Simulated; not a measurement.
## C_Al (−1) in a 54-atom cell of AlN (F-43m)

One charge state (−1) of a substitutional impurity in AlN (F-43m), run in a cell of 54 host atoms with 1 Al taken out and 1 C put in.

Method: plane-wave PAW DFT, r2SCAN; relaxation and single points of a defect supercell at fixed charge in a uniform background.

### Step 1. The starting structure

The cell holds 54 atoms: 26 Al, 27 N and 1 C. Its edges and angles: a = 9.269 Å, b = 9.269 Å, c = 9.269 Å, α = 60.0°, β = 60.0°, γ = 60.0°. It derives from AlN (space group F-43m). Nearest the centre at fractional (0.333, 0.667, 0.667): C35 at 0.00 Å, N34 at 1.89 Å, N30 at 1.89 Å, N18 at 1.89 Å, N36 at 1.89 Å, Al23 at 3.09 Å, Al31 at 3.09 Å, Al5 at 3.09 Å. The cell carries charge −1.

As a file:

```xyz
54
Lattice="0.0000 6.5542 6.5542 6.5542 0.0000 6.5542 6.5542 6.5542 0.0000" Properties=species:S:1:pos:R:3 pbc="T T T"
Al    0.0000    0.0000    0.0000
N     1.0924    1.0924    1.0924
Al    2.1847    2.1847    0.0000
N     3.2771    3.2771    1.0924
Al    4.3695    4.3695    0.0000
N     5.4618    5.4618    1.0924
Al    2.1847    0.0000    2.1847
N     3.2771    1.0924    3.2771
Al    4.3695    2.1847    2.1847
N     5.4618    3.2771    3.2771
Al    6.5542    4.3695    2.1847
N     7.6466    5.4618    3.2771
Al    4.3695    0.0000    4.3695
N     5.4618    1.0924    5.4618
Al    6.5542    2.1847    4.3695
N     7.6466    3.2771    5.4618
Al    8.7389    4.3695    4.3695
N     9.8313    5.4618    5.4618
Al    0.0000    2.1847    2.1847
N     1.0924    3.2771    3.2771
Al    2.1847    4.3695    2.1847
N     3.2771    5.4618    3.2771
Al    4.3695    6.5542    2.1847
N     5.4618    7.6466    3.2771
Al    2.1847    2.1847    4.3695
N     3.2771    3.2771    5.4618
Al    4.3695    4.3695    4.3695
N     5.4618    5.4618    5.4618
Al    6.5542    6.5542    4.3695
N     7.6466    7.6466    5.4618
Al    4.3695    2.1847    6.5542
N     5.4618    3.2771    7.6466
Al    6.5542    4.3695    6.5542
N     7.6466    5.4618    7.6466
C     8.7389    6.5542    6.5542
N     9.8313    7.6466    7.6466
Al    0.0000    4.3695    4.3695
N     1.0924    5.4618    5.4618
Al    2.1847    6.5542    4.3695
N     3.2771    7.6466    5.4618
Al    4.3695    8.7389    4.3695
N     5.4618    9.8313    5.4618
Al    2.1847    4.3695    6.5542
N     3.2771    5.4618    7.6466
Al    4.3695    6.5542    6.5542
N     5.4618    7.6466    7.6466
Al    6.5542    8.7389    6.5542
N     7.6466    9.8313    7.6466
Al    4.3695    4.3695    8.7389
N     5.4618    5.4618    9.8313
Al    6.5542    6.5542    8.7389
N     7.6466    7.6466    9.8313
Al    8.7389    8.7389    8.7389
N     9.8313    9.8313    9.8313
```

The host's dielectric constants go in as inputs: 4.64 for the electrons alone, 8.51 with the ions, computed on the host (DFPT, PBEsol, on the r2SCAN cell), and a cell off the functional's own equilibrium shifts the ionic part.

The cell's shortest repeat is 9.3 Å.

### Step 2. Relaxing the atoms, r2SCAN

Random displacements of about 0.05 Å break the site symmetry at the start, so that the relaxation can reach a distorted minimum if there is one. Forces are taken at one point at (¼, ¼, ¼). The cell holds 1 electron more than the neutral one, with a uniform background that keeps it neutral on the whole.

qm1.relax/input.yaml reads:

```yaml
crystal:
  lattice:
    - [0.0, 6.55418986, 6.55418986]
    - [6.55418986, 0.0, 6.55418986]
    - [6.55418986, 6.55418986, 0.0]
  atoms:
    - { symbol: Al, position: [0.0, 0.0, 0.0] }
    - { symbol: "N", position: [0.08333333, 0.08333333, 0.08333333] }
    - { symbol: Al, position: [0.0, 0.0, 0.33333333] }
    - { symbol: "N", position: [0.08333333, 0.08333333, 0.41666667] }
    - { symbol: Al, position: [0.0, 0.0, 0.66666667] }
    - { symbol: "N", position: [0.08333333, 0.08333333, 0.75] }
    - { symbol: Al, position: [0.0, 0.33333333, 0.0] }
    - { symbol: "N", position: [0.08333333, 0.41666667, 0.08333333] }
    - { symbol: Al, position: [0.0, 0.33333333, 0.33333333] }
    - { symbol: "N", position: [0.08333333, 0.41666667, 0.41666667] }
    - { symbol: Al, position: [0.0, 0.33333333, 0.66666667] }
    - { symbol: "N", position: [0.08333333, 0.41666667, 0.75] }
    - { symbol: Al, position: [0.0, 0.66666667, 0.0] }
    - { symbol: "N", position: [0.08333333, 0.75, 0.08333333] }
    - { symbol: Al, position: [0.0, 0.66666667, 0.33333333] }
    - { symbol: "N", position: [0.08333333, 0.75, 0.41666667] }
    - { symbol: Al, position: [0.0, 0.66666667, 0.66666667] }
    - { symbol: "N", position: [0.08333333, 0.75, 0.75] }
    - { symbol: Al, position: [0.33333333, 0.0, 0.0] }
    - { symbol: "N", position: [0.41666667, 0.08333333, 0.08333333] }
    - { symbol: Al, position: [0.33333333, 0.0, 0.33333333] }
    - { symbol: "N", position: [0.41666667, 0.08333333, 0.41666667] }
    - { symbol: Al, position: [0.33333333, 0.0, 0.66666667] }
    - { symbol: "N", position: [0.41666667, 0.08333333, 0.75] }
    - { symbol: Al, position: [0.33333333, 0.33333333, 0.0] }
    - { symbol: "N", position: [0.41666667, 0.41666667, 0.08333333] }
    - { symbol: Al, position: [0.33333333, 0.33333333, 0.33333333] }
    - { symbol: "N", position: [0.41666667, 0.41666667, 0.41666667] }
    - { symbol: Al, position: [0.33333333, 0.33333333, 0.66666667] }
    - { symbol: "N", position: [0.41666667, 0.41666667, 0.75] }
    - { symbol: Al, position: [0.33333333, 0.66666667, 0.0] }
    - { symbol: "N", position: [0.41666667, 0.75, 0.08333333] }
    - { symbol: Al, position: [0.33333333, 0.66666667, 0.33333333] }
    - { symbol: "N", position: [0.41666667, 0.75, 0.41666667] }
    - { symbol: C, position: [0.33333333, 0.66666667, 0.66666667] }
    - { symbol: "N", position: [0.41666667, 0.75, 0.75] }
    - { symbol: Al, position: [0.66666667, 0.0, 0.0] }
    - { symbol: "N", position: [0.75, 0.08333333, 0.08333333] }
    - { symbol: Al, position: [0.66666667, 0.0, 0.33333333] }
    - { symbol: "N", position: [0.75, 0.08333333, 0.41666667] }
    - { symbol: Al, position: [0.66666667, 0.0, 0.66666667] }
    - { symbol: "N", position: [0.75, 0.08333333, 0.75] }
    - { symbol: Al, position: [0.66666667, 0.33333333, 0.0] }
    - { symbol: "N", position: [0.75, 0.41666667, 0.08333333] }
    - { symbol: Al, position: [0.66666667, 0.33333333, 0.33333333] }
    - { symbol: "N", position: [0.75, 0.41666667, 0.41666667] }
    - { symbol: Al, position: [0.66666667, 0.33333333, 0.66666667] }
    - { symbol: "N", position: [0.75, 0.41666667, 0.75] }
    - { symbol: Al, position: [0.66666667, 0.66666667, 0.0] }
    - { symbol: "N", position: [0.75, 0.75, 0.08333333] }
    - { symbol: Al, position: [0.66666667, 0.66666667, 0.33333333] }
    - { symbol: "N", position: [0.75, 0.75, 0.41666667] }
    - { symbol: Al, position: [0.66666667, 0.66666667, 0.66666667] }
    - { symbol: "N", position: [0.75, 0.75, 0.75] }
  host:
    repeats: [3, 3, 3]
    atoms:
      - { symbol: Al, position: [0.0, 0.0, 0.0] }
      - { symbol: "N", position: [0.25, 0.25, 0.25] }
total_charge: -1
basis:
  ecutwfc: 500
  xc_grid: 2
hamiltonian:
  xc: r2scan
  pseudopotentials: { kind: paw, paw: { folder: soft_1 } }
kpoints:
  mp_grid: { grid: [1, 1, 1], shift: [0.25, 0.25, 0.25] }
scf:
  occupations: { method: fixed }
  max_iter: 60
output:
  forces: true
  charged_corrections:
    epsilon: 4.64
    static_epsilon: 8.51
    defect_position: [0.333333, 0.666667, 0.666667]
relax:
  f_tol: 0.02
  max_steps: 80
  random_displacement: { amplitude: 0.05, seed: 193 }
checkpoint:
  write: "../qm1.relax.run"
  compress: false
  write_wavefunctions: true
  write_every: 100000
```

The run is started by

```sh
$ dft run input.yaml --threads 4 --pin off --max-ram 7536MiB --backend cpu --events-out ev --progress --plain --runs-dir out
```

Numbers of over 12 decimals in the logs are rounded to 6 here.

The log of the run:

```text
[... repeated set-up lines and file paths are left out, and long positions are rounded to six places ...]
Engine: dft, aarch64-unknown-linux-gnu
Pseudopotentials: kind: paw
Pseudopotential: Al, paw, valence charge 3, recommended cutoff 500 eV (meta_gga), soft_1/Al.paw
Pseudopotential: N, paw, valence charge 5, recommended cutoff 500 eV (meta_gga), soft_1/N.paw
Pseudopotential: C, paw, valence charge 4, recommended cutoff 500 eV (meta_gga), soft_1/C.paw
Functional definition: r2SCAN
  parameter k0 = 0.174
  parameter k1 = 0.065
  parameter a1 = 4.9479
  exchange = r2scan_x(k0 = k0, k1 = k1, a1 = a1)
  correlation = r2scan_c
Crystal: 54 atoms, lattice volume = 563.102 Å³
Basis set: ecut = 500 eV, 14331 PW (Γ), exchange–correlation on 144×144×144 points (8 copies of the dense FFT grid, shifted against one another)
Bands: 163, of which v1, the nominal top of the filled ones, is band 109 counted from 1 (108 counted from 0)
Symmetry: 1 space group operations
k-points: 1
Non-local potential: Al, projectors of the file, l = 0: 2, l = 1: 2, l = 2: 1
Non-local potential: N, projectors of the file, l = 0: 2, l = 1: 2, l = 2: 1
Non-local potential: C, projectors of the file, l = 0: 2, l = 1: 2, l = 2: 1
PAW form: soft (Blöchl's): semilocal exchange-correlation on the pseudo side does not see the compensation charge
PAW frozen core: Al, regenerated for the run's functional (the file was generated under x = pbe(κ = 0.804, μ = 0.219515), c = pbe(β = 0.066725))
PAW frozen core: N, regenerated for the run's functional (the file was generated under x = pbe(κ = 0.804, μ = 0.219515), c = pbe(β = 0.066725))
PAW frozen core: C, regenerated for the run's functional (the file was generated under x = pbe(κ = 0.804, μ = 0.219515), c = pbe(β = 0.066725))
PAW one-centre angular grid: Al, 302 points (default); XC on 160 Gauss nodes
PAW one-centre angular grid: N, 302 points (default); XC on 160 Gauss nodes
PAW one-centre angular grid: C, 302 points (default); XC on 219 of its mesh's 2255 points in the sphere
Initial density: superposition of atomic densities (chi_scale 0.1, normalization cell, long waves kept (reshape's long-wave potential 0.14 eV rms))
Initial wavefunctions: pseudopotential atomic-orbital guess
Functional: x = r2scan, c = r2scan; τ floored in thin density (d = 2e-4 eV/Å³)
SCF iter   1: F=—  HF=-24781.854816 eV  |F-HF|=—  |Δ(HF+E_count)|=         —  Δρ=1.31e-1  dr2=1.23e2  dr2_τ=1.43e1  ethr=3.10e-3  ⟨swp⟩=5.0  Hψ=536  notcnv=0  defer=50
preconditioner: auto → Resta (q_TF=auto, 2.329 Å⁻¹)  ε∞=3.4  [insulator: Δε(μ)=1.060 eV  Ē_g=15.059 eV  n_scr=112 (ndim 8)  ℏωp=23.1 eV  f_vac=0.000  ε∞_Penn≈3.4]
SCF iter   2: F=—  HF=-24753.177807 eV  |F-HF|=—  |Δ(HF+E_count)|=    2.87e1  Δρ=4.83e-2  dr2=8.80e0  dr2_τ=2.78e0  ethr=3.10e-3  ⟨swp⟩=4.0  Hψ=356  notcnv=0  defer=51
SCF iter   3: F=—  HF=-24755.440521 eV  |F-HF|=—  |Δ(HF+E_count)|=    2.26e0  Δρ=2.46e-2  dr2=2.25e0  dr2_τ=1.36e-1  ethr=3.10e-3  ⟨swp⟩=3.0  Hψ=257  notcnv=0  defer=50
SCF iter   4: F=—  HF=-24755.793176 eV  |F-HF|=—  |Δ(HF+E_count)|=   3.53e-1  Δρ=7.14e-3  dr2=3.34e-1  dr2_τ=5.40e-2  ethr=1.03e-3  ⟨swp⟩=3.0  Hψ=202  notcnv=0  defer=52
SCF iter   5: F=—  HF=-24755.733068 eV  |F-HF|=—  |Δ(HF+E_count)|=   6.01e-2  Δρ=1.53e-3  dr2=9.01e-3  dr2_τ=1.28e-3  ethr=1.53e-4  ⟨swp⟩=3.0  Hψ=203  notcnv=0  defer=52
SCF iter   6: F=—  HF=-24755.734507 eV  |F-HF|=—  |Δ(HF+E_count)|=   1.44e-3  Δρ=5.21e-4  dr2=1.63e-3  dr2_τ=1.79e-4  ethr=4.13e-6  ⟨swp⟩=2.0  Hψ=249  notcnv=0  defer=52
SCF iter   7: F=—  HF=-24755.734646 eV  |F-HF|=—  |Δ(HF+E_count)|=   1.39e-4  Δρ=1.70e-4  dr2=1.76e-4  dr2_τ=1.60e-5  ethr=7.48e-7  ⟨swp⟩=2.0  Hψ=199  notcnv=0  defer=52
SCF iter   8: F=—  HF=-24755.734656 eV  |F-HF|=—  |Δ(HF+E_count)|=   1.08e-5  Δρ=5.82e-5  dr2=2.00e-5  dr2_τ=2.90e-6  ethr=8.05e-8  ⟨swp⟩=2.0  Hψ=220  notcnv=0  defer=52
SCF iter   9: F=-24755.734654 eV  HF=-24755.734655 eV  |F-HF|=5.43e-7  |Δ(HF+E_count)|=   1.67e-6  Δρ=1.95e-5  dr2=1.89e-6  dr2_τ=1.73e-7  ethr=4.59e-9  ⟨swp⟩=4.0  Hψ=392  notcnv=0
SCF 1 converged in 9 iterations: F = -24755.734654 eV  dr2 = 1.89e-6
  greatest PAW one-centre occupation: 0.825 electrons in one spin orbital (limit 2), on the C atom at site 34 (counted from 0), in its partial waves of l = 0
relax step   1: F+E_penalty+E_count = -24755.73465418 eV  Δ(F+E_penalty+E_count) = +0.000e0 eV  max|allowed force component| = 1.888e0 eV/Å  Δτ_max = 0.0000 Å  (9 SCF iters, dr2 threshold 1.00e-5 eV, accepted)
[... the SCF cycles and remarks between the steps are left out from here to the last step ...]
relax step   2: F+E_penalty+E_count = -24756.72549322 eV  Δ(F+E_penalty+E_count) = -9.908e-1 eV  max|allowed force component| = 1.125e0 eV/Å  Δτ_max = 0.0716 Å  (6 SCF iters, dr2 threshold 1.00e-4 eV, accepted)
relax step   3: F+E_penalty+E_count = -24757.08784669 eV  Δ(F+E_penalty+E_count) = -3.624e-1 eV  max|allowed force component| = 2.555e-1 eV/Å  Δτ_max = 0.0615 Å  (6 SCF iters, dr2 threshold 7.92e-5 eV, accepted)
relax step   4: F+E_penalty+E_count = -24757.11472396 eV  Δ(F+E_penalty+E_count) = -2.688e-2 eV  max|allowed force component| = 2.076e-1 eV/Å  Δτ_max = 0.0233 Å  (6 SCF iters, dr2 threshold 4.08e-6 eV, accepted)
relax step   5: F+E_penalty+E_count = -24757.13701675 eV  Δ(F+E_penalty+E_count) = -2.229e-2 eV  max|allowed force component| = 2.731e-1 eV/Å  Δτ_max = 0.0379 Å  (6 SCF iters, dr2 threshold 2.69e-6 eV, accepted)
relax step   6: F+E_penalty+E_count = -24757.28466709 eV  Δ(F+E_penalty+E_count) = -1.477e-1 eV  max|allowed force component| = 4.767e-1 eV/Å  Δτ_max = 0.1931 Å  (7 SCF iters, dr2 threshold 4.92e-5 eV, accepted)
relax step   7: F+E_penalty+E_count = -24757.18367912 eV  Δ(F+E_penalty+E_count) = +1.010e-1 eV  max|allowed force component| = 2.918e0 eV/Å  Δτ_max = 0.1950 Å  (6 SCF iters, dr2 threshold 1.00e-4 eV, rejected (line search))
relax step   8: F+E_penalty+E_count = -24757.40326695 eV  Δ(F+E_penalty+E_count) = -1.186e-1 eV  max|allowed force component| = 7.092e-1 eV/Å  Δτ_max = 0.0953 Å  (9 SCF iters, accepted)
relax step   9: F+E_penalty+E_count = -24757.47446924 eV  Δ(F+E_penalty+E_count) = -7.120e-2 eV  max|allowed force component| = 4.943e-1 eV/Å  Δτ_max = 0.1000 Å  (6 SCF iters, dr2 threshold 1.00e-4 eV, accepted)
relax step  10: F+E_penalty+E_count = -24757.52011841 eV  Δ(F+E_penalty+E_count) = -4.565e-2 eV  max|allowed force component| = 6.343e-1 eV/Å  Δτ_max = 0.1446 Å  (6 SCF iters, dr2 threshold 1.00e-4 eV, accepted)
relax step  11: F+E_penalty+E_count = -24757.54280059 eV  Δ(F+E_penalty+E_count) = -2.268e-2 eV  max|allowed force component| = 1.150e-1 eV/Å  Δτ_max = 0.0426 Å  (5 SCF iters, dr2 threshold 1.00e-4 eV, accepted)
relax step  12: F+E_penalty+E_count = -24757.54678560 eV  Δ(F+E_penalty+E_count) = -3.985e-3 eV  max|allowed force component| = 1.156e-2 eV/Å  Δτ_max = 0.0328 Å  (7 SCF iters, dr2 threshold 8.26e-7 eV, accepted)
iter 1 solved again at ethr=2.70e-11 eV; its pass at ethr=3.10e-3 eV (dr2=5.90e-8 eV) is discarded
SCF iter   1: F=—  HF=-24757.546786 eV  |F-HF|=—  |Δ(HF+E_count)|=         —  Δρ=3.84e-6  dr2=5.90e-8  dr2_τ=6.11e-9  ethr=2.70e-11  ⟨swp⟩=1.0  Hψ=384  notcnv=0  defer=45
SCF iter   2: F=-24757.546786 eV  HF=-24757.546786 eV  |F-HF|=1.22e-8  |Δ(HF+E_count)|=   1.76e-8  Δρ=2.01e-6  dr2=1.27e-8  dr2_τ=1.73e-9  ethr=2.70e-11  ⟨swp⟩=4.0  Hψ=388  notcnv=0
SCF 13 converged in 2 iterations: F = -24757.546786 eV  dr2 = 1.27e-8
relax step  13: F+E_penalty+E_count = -24757.54678562 eV  Δ(F+E_penalty+E_count) = -2.191e-8 eV  max|allowed force component| = 1.149e-2 eV/Å  Δτ_max = 0.0000 Å  (2 SCF iters, accepted)
NSCF: frozen V_eff on 1 k-points
the band table was solved once a step of the walk had ended and its energy, with any forces and stress, was formed, with the checks that follow a solve (887 applications of the Hamiltonian). They found nothing against the state; [...]
iter 1 solved again at ethr=5.86e-12 eV; its pass at ethr=3.10e-3 eV (dr2=1.28e-8 eV) is discarded
SCF iter   1: F=—  HF=-24757.546786 eV  |F-HF|=—  |Δ(HF+E_count)|=         —  Δρ=2.01e-6  dr2=1.27e-8  dr2_τ=1.73e-9  ethr=5.86e-12  ⟨swp⟩=1.0  Hψ=455  notcnv=0
SCF iter   2: F=-24757.546786 eV  HF=-24757.546786 eV  |F-HF|=5.28e-9  |Δ(HF+E_count)|=   8.92e-9  Δρ=1.17e-6  dr2=4.80e-9  dr2_τ=2.68e-10  ethr=5.84e-12  ⟨swp⟩=3.0  Hψ=361  notcnv=0
SCF 14 converged in 2 iterations: F = -24757.546786 eV  dr2 = 4.80e-9
NSCF: frozen V_eff on 1 k-points
the band table was solved once a step of the walk had ended and its energy, with any forces and stress, was formed, with the checks that follow a solve (644 applications of the Hamiltonian). They found nothing against the state; [...]
SCF converged after 2 iterations
Free energy (F): -24757.546786 eV
Harris-Foulkes:  -24757.546786 eV  (|F-HF|=5.28e-9)
Internal energy: -24757.546786 eV  (E = F + TS)
E sigma→0 (E₀):  -24757.546786 eV
Fermi energy:    9.091337 eV
--- Per-component energies (eV) ---
  E_band       = 283.345976
  E_kinetic    = 4335.133961
  E_local      = -5831.000644  (includes V_loc(G=0)·N_el)
  E_nonlocal   = 1198.592599
  E_hartree    = 2150.182231
  E_xc         = -2615.877571
  E_vxc        = -3221.710079  (∫ρ·V_xc dr)
  E_paw        = -15962.951890  (= ΣΔE_a)
  E_vpaw       = -670.634927  (= ΣTr[D̂ρ^β])
  E_aug_tail   = -0.000191  (compensation charges beyond the density's cutoff)
  E_vtau       = 172.600717  (kinetic-family band-sum trace: ∫τ·v_τ [+ j·A + Jᵃ·Aᵃ] dr)
  E_ewald      = -8029.239447
  E_core_change = -2.385834  (= ΣΔE_core)
  E_smearing   = -0.000000  (= −TS)
  E_closure    = -0.000000  (closes the sum)
  E_deformation_potential = -16.972882  (in the stress; not in F)
  Σ components = -24757.546786   (vs F -24757.546786, Δ=0.00e0)
--- Forces (eV/Å), atoms counted from 1 ---
  atom   1  Al     0.00267317    -0.00257419     0.00190762
  atom   2  N     -0.00533898     0.00363996     0.00408679
  [... 2 atoms left out ...]
  atom   5  Al     0.00801841    -0.00944525    -0.00296682
  [... 7 atoms left out ...]
  atom  13  Al     0.00396328    -0.00474665    -0.00563759
  [... 4 atoms left out ...]
  atom  18  N     -0.00150446     0.00389780     0.00288213
  [... 4 atoms left out ...]
  atom  23  Al     0.00301272     0.00170732     0.00101713
  [... 6 atoms left out ...]
  atom  30  N      0.00173442    -0.00274356     0.00078588
  atom  31  Al     0.00606692     0.00254417     0.00266647
  [... 2 atoms left out ...]
  atom  34  N      0.00383369     0.00127534    -0.00070691
  atom  35  C     -0.00159222     0.00402021    -0.00259666
  atom  36  N      0.00569512    -0.00083923     0.00284229
  [... 16 atoms left out ...]
  atom  53  Al     0.00040631     0.00171917     0.00318206
  [... 1 atom left out ...]
  max |Σ_I F_I| component: 2.40e-2 eV/Å
--- Charged-cell corrections in eV (Makov–Payne, q = -1.000 e, ε = 8.510) ---
  F (periodic)     = -24757.546786  (uncorrected; the corrections below are reported, never added to it)
  E_corr1          = +0.295917  (monopole, q²α_M/2εL)
  F Makov-Payne    = -24757.250869  (F + E_corr1; no measured alignment; for a localised charge, not one spread in a band: unchecked)
  no potential alignment in this run, which stands beside a crystal: run the host's input off dft write-host-input, and read the two finished runs by dft place-levels (neither reads a slab, a wire or a sheet, whose cell leaves a vacuum)
--- Band table (eV) ---
  k-point 0: bands = ["-11.4990", "-9.0369", "-8.3174", "-7.9930", [... 155 left out ...] "17.8278", "17.9645", "17.9654", "18.4151"]
--- Relaxed structure (13 steps of the walk, 12 accepted, 0 SCFs on fresh bases) ---
  F+E_penalty+E_count = -24757.54678562 eV   max|allowed force component| = 1.149e-2 eV/Å
  atoms:
    - { symbol: Al, position: [-0.000997, -0.000354, -0.000674] }
    - { symbol: N, position: [0.082456, 0.083295, 0.082934] }
    [... 2 atoms left out ...]
    - { symbol: Al, position: [-0.001814, -0.002817, 0.666696] }
    [... 7 atoms left out ...]
    - { symbol: Al, position: [-0.001852, 0.667029, -0.003119] }
    [... 4 atoms left out ...]
    - { symbol: N, position: [0.053661, 0.761190, 0.760879] }
    [... 4 atoms left out ...]
    - { symbol: Al, position: [0.327829, 0.011658, 0.660844] }
    [... 6 atoms left out ...]
    - { symbol: N, position: [0.427698, 0.387691, 0.760709] }
    - { symbol: Al, position: [0.327815, 0.661202, 0.011260] }
    [... 2 atoms left out ...]
    - { symbol: N, position: [0.427814, 0.761117, 0.386989] }
    - { symbol: C, position: [0.357465, 0.691199, 0.690591] }
    - { symbol: N, position: [0.415326, 0.748510, 0.748228] }
    [... 16 atoms left out ...]
    - { symbol: Al, position: [0.678267, 0.661201, 0.660827] }
    [... 1 atom left out ...]
```

Run time: 98 s. Hardware: 4 threads of Arm Neoverse V1, shared host; peak memory 1.2 GiB; 6.3 min of CPU time.

(Continued in part 2 of 2.)

[Logs are printed without paths, hosts, clocks, repeated set-up lines and the standing remarks that a program may print on its own settings, such as how far it seeks lower states.]

[Hosts, paths, dates, database ids (printed as entryN), source tags and the programs' standing remarks are cut or masked in the printed files.]

[A defect's name tells the site on which it was built; relaxed atoms can leave that site.]

[For some hosts the program warned that the k-mesh of the response run may be too coarse for force constants and the static dielectric constant; such warnings are not shown here.]
